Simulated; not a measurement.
## Quasiparticle gap of V2O5 (layers cut from the bulk crystal)

Wanted: the fundamental gap of V2O5 (layers cut from the bulk crystal) with a many-body correction, and what it costs.

Main program and level: unnamed code; PBEsol, then G0W0 on it, plane waves, PAW.

**1. The starting structure**

The cell holds 14 atoms: 10 O and 4 V. Its edges and angles: a = 6.290 Å, b = 6.597 Å, c = 36.400 Å, α = 90.0°, β = 90.0°, γ = 75.9°. It derives from V2O5. Vacuum lies along c.

The start is a generated structure, not a measured one. The Coulomb interaction is cut off across the vacuum.

**2. Relaxing the structure**

Gaps follow bond lengths, so the structure is brought to rest first.

This step: DFT, PBEsol-D3(BJ), plane waves, PAW; PAW set soft_1.

The input, input.yaml:

```yaml
crystal:
  lattice:
    - [6.2899, 0.0, 0.0]
    - [1.605672, 6.39885, 0.0]
    - [0.0, 0.0, 36.4]
  atoms:
    - { symbol: O, position: [0.64057515, 0.88183521, 0.4368857387] }
    - { symbol: O, position: [0.98444859, 0.30900346, 0.4474940094] }
    - { symbol: O, position: [0.00720095, 0.87629361, 0.4789704602] }
    - { symbol: V, position: [0.71238892, 0.88142322, 0.4790411513] }
    - { symbol: V, position: [0.87507333, 0.33874839, 0.4877449922] }
    - { symbol: O, position: [0.66200149, 0.18602404, 0.4927864501] }
    - { symbol: O, position: [0.75850723, 0.60900515, 0.4950022037] }
    - { symbol: O, position: [0.33786889, 0.52601704, 0.5049977963] }
    - { symbol: O, position: [0.43437462, 0.94899815, 0.5072135499] }
    - { symbol: V, position: [0.22130279, 0.79627381, 0.5122550078] }
    - { symbol: V, position: [0.3839872, 0.25359897, 0.5209588487] }
    - { symbol: O, position: [0.08917516, 0.25872858, 0.5210295398] }
    - { symbol: O, position: [0.11192752, 0.82601873, 0.5525059906] }
    - { symbol: O, position: [0.45580096, 0.25318698, 0.5631142613] }
  periodic: [true, true, false]
kpoints:
  mp_grid: { grid: [4, 4, 1] }
hamiltonian:
  xc: pbesol
  dispersion: d3bj
  pseudopotentials: { kind: paw, paw: { folder: soft_1 }, xc_functional: pbe }
scf:
  occupations: { method: fermi_dirac, width: 0.02 }
relax:
  f_tol: 0.01
  max_steps: 100
  cell: {}
output:
  write_density: true
  write_potential: true
  elf: true
  volumetric_format: npy
```

Launch:

```console
> dft run input.yaml --threads 2 --pin off --max-ram 73728MiB --backend cuda --events-out ev --progress --plain --runs-dir out --devices 1 --max-vram 13GiB
```

Numbers of over 12 decimals in the logs are rounded to 6 here.

Log:

```text
GPUs: using 1 of 1 available (devices: 1).
Engine: dft, x86_64-unknown-linux-gnu
Pseudopotentials: kind: paw
Pseudopotential: O, paw, valence charge 6, recommended cutoff 420 eV (normal), soft_1/O.paw
Pseudopotential: V, paw, valence charge 13, recommended cutoff 420 eV (normal), soft_1/V.paw
Functional definition: PBEsol
  exchange = pbesol_x
  correlation = pbesol_c
device memory: the entry about to start is reckoned to put 5.2 GiB on a device that reports 75.7 GiB free (of which the cap on the GPU budget leaves the run 13.0 GiB)
GPU FFT provider: cuFFT
GPU libraries: cuBLAS 13.8.2, cuFFT 12.4.0, cuSOLVER 12.3.4
Crystal: 14 atoms, lattice volume = 1465.032 Å³
Basis set: ecut = 420 eV, 28575 PW (Γ), exchange–correlation on 90×90×500 points (8 copies of the dense FFT grid, shifted against one another)
Bands: 70, of which v1, the nominal top of the filled ones, is band 56 counted from 1 (55 counted from 0)
Symmetry: 2 space group operations
Space group: P-1 (ITA 2), of the structure as read, at distance tolerance 1.1e-4 Å
k-points: 10 of 16
Non-local potential: O, projectors of the file, l = 0: 2, l = 1: 2, l = 2: 1
Non-local potential: V, projectors of the file, l = 0: 3, l = 1: 2, l = 2: 3, l = 3: 1
PAW form: soft (Blöchl's): semilocal exchange-correlation on the pseudo side does not see the compensation charge
PAW frozen core: O, regenerated for the run's functional, and the local potential with it (the file was generated under x = pbe(κ = 0.804, μ = 0.219515), c = pbe(β = 0.066725))
PAW frozen core: V, regenerated for the run's functional, and the local potential with it (the file was generated under x = pbe(κ = 0.804, μ = 0.219515), c = pbe(β = 0.066725))
PAW one-centre angular grid: O, 110 points (default); XC on 64 Gauss nodes
PAW one-centre angular grid: V, 590 points (default); XC on 64 Gauss nodes
Initial density: superposition of atomic densities (neutral atoms: chi_scale 0, normalization atom)
Initial wavefunctions: pseudopotential atomic-orbital guess
GPU buffer pool allocated for 506250 grid points (all kernels)
GPU transforms: local potential and band sums: pruned to the plane-wave sphere, on 45×45×243
Functional: x = pbesol(κ = 0.804, μ = 0.123457), c = pbesol(β = 0.046)
SCF iter   1: F=—  HF=-17175.384174 eV  |F-HF|=—  |Δ(HF+E_count)|=         —  Δρ=8.14e-2  dr2=1.05e2  ethr=3.10e-3  ⟨swp⟩=9.5  Hψ=3398  notcnv=0  defer=9
preconditioner: auto → Resta (q_TF=auto, 1.777 Å⁻¹)  ε∞=1.5  [insulator: Δε(μ)=5.554 eV  Ē_g=11.954 eV  σ=0.020 eV  W_gap=1.00  n_scr=136 (ndim 8)  ℏωp=8.7 eV  f_vac=0.826  D(μ)=0.00/eV (n_scr^D=0)  ε∞_Penn≈1.5  vacuum switching on, ρ_ref=1.0e-2 e/Å³]
SCF iter   2: F=—  HF=-17247.559744 eV  |F-HF|=—  |Δ(HF+E_count)|=    7.22e1  Δρ=2.55e-1  dr2=1.21e3  ethr=3.10e-3  ⟨swp⟩=5.9  Hψ=2415  notcnv=0  defer=66  recentre
preconditioner: auto → LDOS  [metal: Δε(μ)=0.010 eV  Ē_g=8.721 eV  σ=0.020 eV  W_gap=0.12  n_scr=136 (ndim 8)  ℏωp=8.7 eV  f_vac=0.834  D(μ)=7.43/eV (n_scr^D=10)  β→1.0]
SCF iter   3: F=—  HF=-17163.585179 eV  |F-HF|=—  |Δ(HF+E_count)|=    8.40e1  Δρ=5.18e-2  dr2=4.51e1  ethr=3.10e-3  ⟨swp⟩=6.1  Hψ=2189  notcnv=0  defer=46
SCF iter   4: F=—  HF=-17157.013884 eV  |F-HF|=—  |Δ(HF+E_count)|=    6.57e0  Δρ=1.54e-2  dr2=4.61e0  ethr=3.10e-3  ⟨swp⟩=3.4  Hψ=1744  notcnv=0  defer=76
SCF iter   5: F=—  HF=-17156.650712 eV  |F-HF|=—  |Δ(HF+E_count)|=   3.63e-1  Δρ=1.01e-2  dr2=1.36e0  ethr=3.10e-3  ⟨swp⟩=3.2  Hψ=1233  notcnv=0  defer=81
SCF iter   6: F=—  HF=-17156.580146 eV  |F-HF|=—  |Δ(HF+E_count)|=   7.06e-2  Δρ=8.27e-3  dr2=1.39e0  ethr=1.22e-3  ⟨swp⟩=4.8  Hψ=1782  notcnv=0  defer=79
SCF iter   7: F=—  HF=-17156.448121 eV  |F-HF|=—  |Δ(HF+E_count)|=   1.32e-1  Δρ=3.36e-3  dr2=1.73e-1  ethr=1.22e-3  ⟨swp⟩=3.9  Hψ=1127  notcnv=0  defer=72
SCF iter   8: F=—  HF=-17156.429945 eV  |F-HF|=—  |Δ(HF+E_count)|=   1.82e-2  Δρ=1.72e-3  dr2=4.64e-2  ethr=1.55e-4  ⟨swp⟩=3.3  Hψ=1150  notcnv=0  defer=72
SCF iter   9: F=—  HF=-17156.424697 eV  |F-HF|=—  |Δ(HF+E_count)|=   5.25e-3  Δρ=5.49e-4  dr2=3.55e-3  ethr=4.14e-5  ⟨swp⟩=3.0  Hψ=1120  notcnv=0  defer=72
SCF iter  10: F=—  HF=-17156.424698 eV  |F-HF|=—  |Δ(HF+E_count)|=   1.18e-6  Δρ=1.94e-4  dr2=4.12e-4  ethr=3.17e-6  ⟨swp⟩=3.5  Hψ=1275  notcnv=0  defer=72
SCF iter  11: F=—  HF=-17156.424453 eV  |F-HF|=—  |Δ(HF+E_count)|=   2.45e-4  Δρ=1.03e-4  dr2=1.64e-4  ethr=3.68e-7  ⟨swp⟩=2.7  Hψ=1112  notcnv=0  defer=72
SCF iter  12: F=—  HF=-17156.424468 eV  |F-HF|=—  |Δ(HF+E_count)|=   1.52e-5  Δρ=4.53e-5  dr2=3.67e-5  ethr=1.46e-7  ⟨swp⟩=2.7  Hψ=1036  notcnv=0  defer=72
SCF iter  13: F=—  HF=-17156.425946 eV  |F-HF|=—  |Δ(HF+E_count)|=   1.48e-3  Δρ=1.38e-5  dr2=2.73e-6  ethr=3.28e-8  ⟨swp⟩=2.4  Hψ=1042  notcnv=0  defer=72
SCF iter  14: F=—  HF=-17156.425949 eV  |F-HF|=—  |Δ(HF+E_count)|=   2.31e-6  Δρ=7.79e-6  dr2=5.72e-7  ethr=2.44e-9  ⟨swp⟩=2.7  Hψ=1112  notcnv=0  defer=72
SCF iter  15: F=—  HF=-17156.425950 eV  |F-HF|=—  |Δ(HF+E_count)|=   9.37e-7  Δρ=4.34e-6  dr2=2.36e-7  ethr=5.11e-10  ⟨swp⟩=2.9  Hψ=1144  notcnv=0  defer=72
SCF iter  16: F=-17156.425950 eV  HF=-17156.425950 eV  |F-HF|=1.73e-7  |Δ(HF+E_count)|=   3.92e-7  Δρ=2.26e-6  dr2=6.02e-8  ethr=8.93e-11  ⟨swp⟩=11.3  Hψ=5290  notcnv=0
[...]
relax step  12: F+E_penalty+E_count = -17156.81283523 eV  Δ(F+E_penalty+E_count) = -1.858e-3 eV  max|allowed force component| = 1.651e-2 eV/Å  Δτ_max = 0.0109 Å  P = +0.046 N/m  Ω = 1415.051 Å³  energy of the carried Pulay correction = +1.695e-3 eV  fix = [c, alpha, beta]  reactions: c +0.000 N/m; alpha +0.000, beta +0.000 N/m/rad  (10 SCF iters, dr2 threshold 1.15e-8 eV, accepted)
relax step  13: F+E_penalty+E_count = -17156.81281564 eV  Δ(F+E_penalty+E_count) = +1.959e-5 eV  max|allowed force component| = 4.525e-3 eV/Å  Δτ_max = 0.0051 Å  P = +0.000 N/m  Ω = 1415.251 Å³  energy of the carried Pulay correction = +1.614e-3 eV  fix = [c, alpha, beta]  reactions: c +0.000 N/m; alpha +0.000, beta -0.000 N/m/rad  (8 SCF iters, dr2 threshold 1.70e-8 eV, accepted)
relax step  14: F+E_penalty+E_count = -17156.81107373 eV  Δ(F+E_penalty+E_count) = +1.742e-3 eV  max|allowed force component| = 4.583e-3 eV/Å  Δτ_max = 0.0000 Å  P = -0.005 N/m  Ω = 1415.251 Å³  fix = [c, alpha, beta]  reactions: c +0.000 N/m; alpha -0.000, beta -0.000 N/m/rad  stress off target by 1.04e-2 N/m on what of the cell is left free  SCF on the basis re-selected at this cell (its energy is not comparable with the rows above)  (8 SCF iters)
basis re-selected at this cell: Δ(F+E_penalty+E_count) = +1.742e-3 eV, ΔP = -0.005 N/m vs the last step (what re-selecting the basis moved, of the pressure what is left beyond the Pulay correction that the steps carried, after the strain that the cell walked since its last selection, with what the two solves' SCF thresholds leave and, on support functions, any second-order correction that the steps lacked; it is no m [...]
WARN: The output density's exchange-correlation potential varies sharply where the density is thin. Do not read a vacuum level from v_tot or v_xc, or from such a field of the output density. On a cell that repeats whose density bears no net charge and no dipole along the vacuum's axis use v_es (v_loc + v_h of the components); under efield.dipole_correction with no amplitude use v_es + v_field, which holds any externa [...]
SCF converged after 8 iterations
Free energy (F): -17156.811074 eV
Harris-Foulkes:  -17156.811074 eV  (|F-HF|=2.22e-10)
Internal energy: -17156.811074 eV  (E = F + TS)
E sigma→0 (E₀):  -17156.811074 eV
Fermi energy:    -7.728074 eV
--- Per-component energies (eV) ---
  E_band       = -2839.483745
  E_kinetic    = 2843.546600
  E_local      = -239080.503889  (includes V_loc(G=0)·N_el)
  E_nonlocal   = 848.617463
  E_hartree    = 117645.377495
  E_xc         = -1153.979968
  E_vxc        = -1473.594182  (∫ρ·V_xc dr)
  E_paw        = -5956.639443  (= ΣΔE_a)
  E_vpaw       = -1268.315495  (= ΣTr[D̂ρ^β])
  E_aug_tail   = 0.010989  (compensation charges beyond the density's cutoff)
  E_ewald      = 107696.760442
  E_disp       = -0.952359  (pairwise vdW)
  E_core_change = 0.951596  (= ΣΔE_core)
  E_smearing   = -0.000000  (= −TS)
  E_closure    = 0.000000  (closes the sum)
  Σ components = -17156.811074   (vs F -17156.811074, Δ=0.00e0)
--- Forces (eV/Å), atoms counted from 1 ---
  atom   1  O     -0.00090749    -0.00021702    -0.00334826
  atom   2  O      0.00074805     0.00048390    -0.00054901
  atom   3  O     -0.00365289     0.00176999    -0.00084577
  atom   4  V      0.00029948    -0.00019753     0.00440366
  atom   5  V     -0.00458269     0.00110164    -0.00330921
  atom   6  O     -0.00350809    -0.00030686     0.00051235
  atom   7  O     -0.00117717     0.00171092     0.00100396
  atom   8  O      0.00117717    -0.00171092    -0.00100396
  atom   9  O      0.00350809     0.00030686    -0.00051235
  atom  10  V      0.00458269    -0.00110164     0.00330921
  atom  11  V     -0.00029948     0.00019753    -0.00440366
  atom  12  O      0.00365289    -0.00176999     0.00084577
  atom  13  O     -0.00074805    -0.00048390     0.00054901
  atom  14  O      0.00090749     0.00021702     0.00334826
  max |Σ_I F_I| component: 9.76e-19 eV/Å
--- 2D stress c σ (N/m, compression-positive) ---
       -0.010213      -0.001612       0.000000
       -0.001612       0.000753      -0.000000
        0.000000      -0.000000      -0.000000
  P = ½ c Tr σ = -0.0047 N/m
--- Band table (eV; the first three rows and the last of 10) ---
  k-point 0: bands = [... 52 lower, -9.3190, -9.1916, -9.0246, -8.9750, -6.1953, -6.1645, -5.1832, -5.1549, ... 10 higher]
  k-point 1: bands = [... 52 lower, -9.3959, -9.1717, -8.9631, -8.9432, -6.2378, -6.2193, -5.3062, -5.1043, ... 10 higher]
  k-point 2: bands = [... 52 lower, -9.4183, -9.1565, -9.0118, -8.9319, -6.2895, -6.2627, -5.2204, -5.0931, ... 10 higher]
  k-point 9: bands = [... 52 lower, -9.3304, -9.1443, -9.0878, -8.8783, -6.5679, -6.5629, -5.4484, -5.2595, ... 10 higher]
--- Relaxed structure (12 steps of the walk, 12 accepted, 2 SCFs on fresh bases) ---
  F+E_penalty+E_count = -17156.81107373 eV   max|allowed force component| = 4.583e-3 eV/Å   (the final SCF, on the basis selected at the relaxed cell)
  cell:  # Å, volume = 1415.2505 Å³
    - [6.232127, 0.013852, 0]
    - [1.605016, 6.242289, 0]
    - [0, 0, 36.4]
  atoms:
    - { symbol: O, position: [0.654856, 0.885336, 0.437816] }
    - { symbol: O, position: [0.965249, 0.307020, 0.447690] }
    - { symbol: O, position: [0.00881111, 0.878749, 0.480287] }
    - { symbol: V, position: [0.719115, 0.883008, 0.479344] }
    - { symbol: V, position: [0.868604, 0.337692, 0.487840] }
    - { symbol: O, position: [0.659621, 0.186879, 0.493874] }
    - { symbol: O, position: [0.758387, 0.610083, 0.495463] }
    - { symbol: O, position: [0.337989, 0.524939, 0.504537] }
    - { symbol: O, position: [0.436755, 0.948143, 0.506126] }
    - { symbol: V, position: [0.227772, 0.797331, 0.512160] }
    - { symbol: V, position: [0.377261, 0.252014, 0.520656] }
    - { symbol: O, position: [0.087565, 0.256274, 0.519713] }
    - { symbol: O, position: [0.131127, 0.828003, 0.552310] }
    - { symbol: O, position: [0.441520, 0.249686, 0.562184] }
```

The job ended after 44 s (1 × NVIDIA H100 80GB HBM3 (shared by 6 runs) with 2 threads of AMD EPYC 7R13 (Zen 3), shared host; peak memory 1.3 GiB).

The steps of the relaxation:

| step | energy less that of the first step (eV) | largest force component (eV/Å) | volume (Å³) |
| --- | --- | --- | --- |
| 1 | 0.0000 | 1.8309 | 1465.03 |
| 2 | -0.3266 | 0.7771 | 1433.59 |
| 3 | -0.3986 | 0.0999 | 1410.07 |
| 4 | -0.3997 | 0.0597 | 1411.39 |
| 5 | -0.4008 | 0.0333 | 1412.29 |
| 6 | -0.3990 | 0.0899 | 1417.86 |
| 7 | -0.3997 | 0.0275 | 1418.43 |
| 8 | -0.3995 | 0.0181 | 1418.98 |
| 9 | -0.3998 | 0.0134 | 1418.58 |
| 10 | -0.3996 | 0.0051 | 1419.19 |
| 11* | -0.3850 | 0.0051 | 1419.19 |
| 12 | -0.3869 | 0.0165 | 1415.05 |
| 13 | -0.3869 | 0.0045 | 1415.25 |
| 14* | -0.3851 | 0.0046 | 1415.25 |

Relaxation steps marked * repeat the geometry before them on a plane-wave basis chosen anew for their cell, so energy and pressure can jump there.

The run keeps the 2 symmetry operations that it works with, so distortions that break them were not tested.

| cell as run | before | after | change |
| --- | --- | --- | --- |
| a (Å) | 6.290 | 6.232 | -0.9 % |
| b (Å) | 6.597 | 6.445 | -2.3 % |
| γ (°) | 75.91 | 75.45 | -0.6 % |

The atoms that moved most (Å, along periodic axes as changes of fractional coordinates times the final cell, across vacuum about the mean position):

```
atom      dx      dy      dz  length
 O13   0.123   0.013  -0.007   0.124
  O2  -0.123  -0.013   0.007   0.124
  O1   0.095   0.022   0.034   0.103
 O14  -0.095  -0.022  -0.034   0.103
  O3   0.014   0.015   0.048   0.052
 O12  -0.014  -0.015  -0.048   0.052
 V11  -0.044  -0.010  -0.011   0.047
  V4   0.044   0.010   0.011   0.047
```

The relaxed structure:

```cif
data_structure
_symmetry_space_group_name_H-M 'P 1'
_symmetry_Int_Tables_number 1
_cell_length_a 6.2321
_cell_length_b 6.4453
_cell_length_c 36.4000
_cell_angle_alpha 90.000
_cell_angle_beta 90.000
_cell_angle_gamma 75.453
_cell_volume 1415.25
loop_
_atom_site_label
_atom_site_type_symbol
_atom_site_fract_x
_atom_site_fract_y
_atom_site_fract_z
_atom_site_occupancy
O1 O 0.65486 0.88534 0.43782 1
O2 O 0.96525 0.30702 0.44769 1
O3 O 0.00881 0.87875 0.48029 1
V4 V 0.71911 0.88301 0.47934 1
V5 V 0.86860 0.33769 0.48784 1
O6 O 0.65962 0.18688 0.49387 1
O7 O 0.75839 0.61008 0.49546 1
O8 O 0.33799 0.52494 0.50454 1
O9 O 0.43676 0.94814 0.50613 1
V10 V 0.22777 0.79733 0.51216 1
V11 V 0.37726 0.25201 0.52066 1
O12 O 0.08757 0.25627 0.51971 1
O13 O 0.13113 0.82800 0.55231 1
O14 O 0.44152 0.24969 0.56218 1
```

(Continued in part 2 of 3.)

[Paths, hosts, dates, memory and timing lines, banners, echoed tables and standing remarks are left out of the program output.]

[Logs are printed without paths, hosts, clocks, repeated set-up lines and the standing remarks that a program may print on its own settings, such as how far it seeks lower states.]

[Runs of the session that timed out or met a known fault of the program may be left out.]

[Cells called generated may have been cut or substituted from an entry of the Crystallography Open Database or the Materials Project.]

[Hosts, paths, dates, database ids (printed as entryN), source tags and the programs' standing remarks are cut or masked in the printed files.]
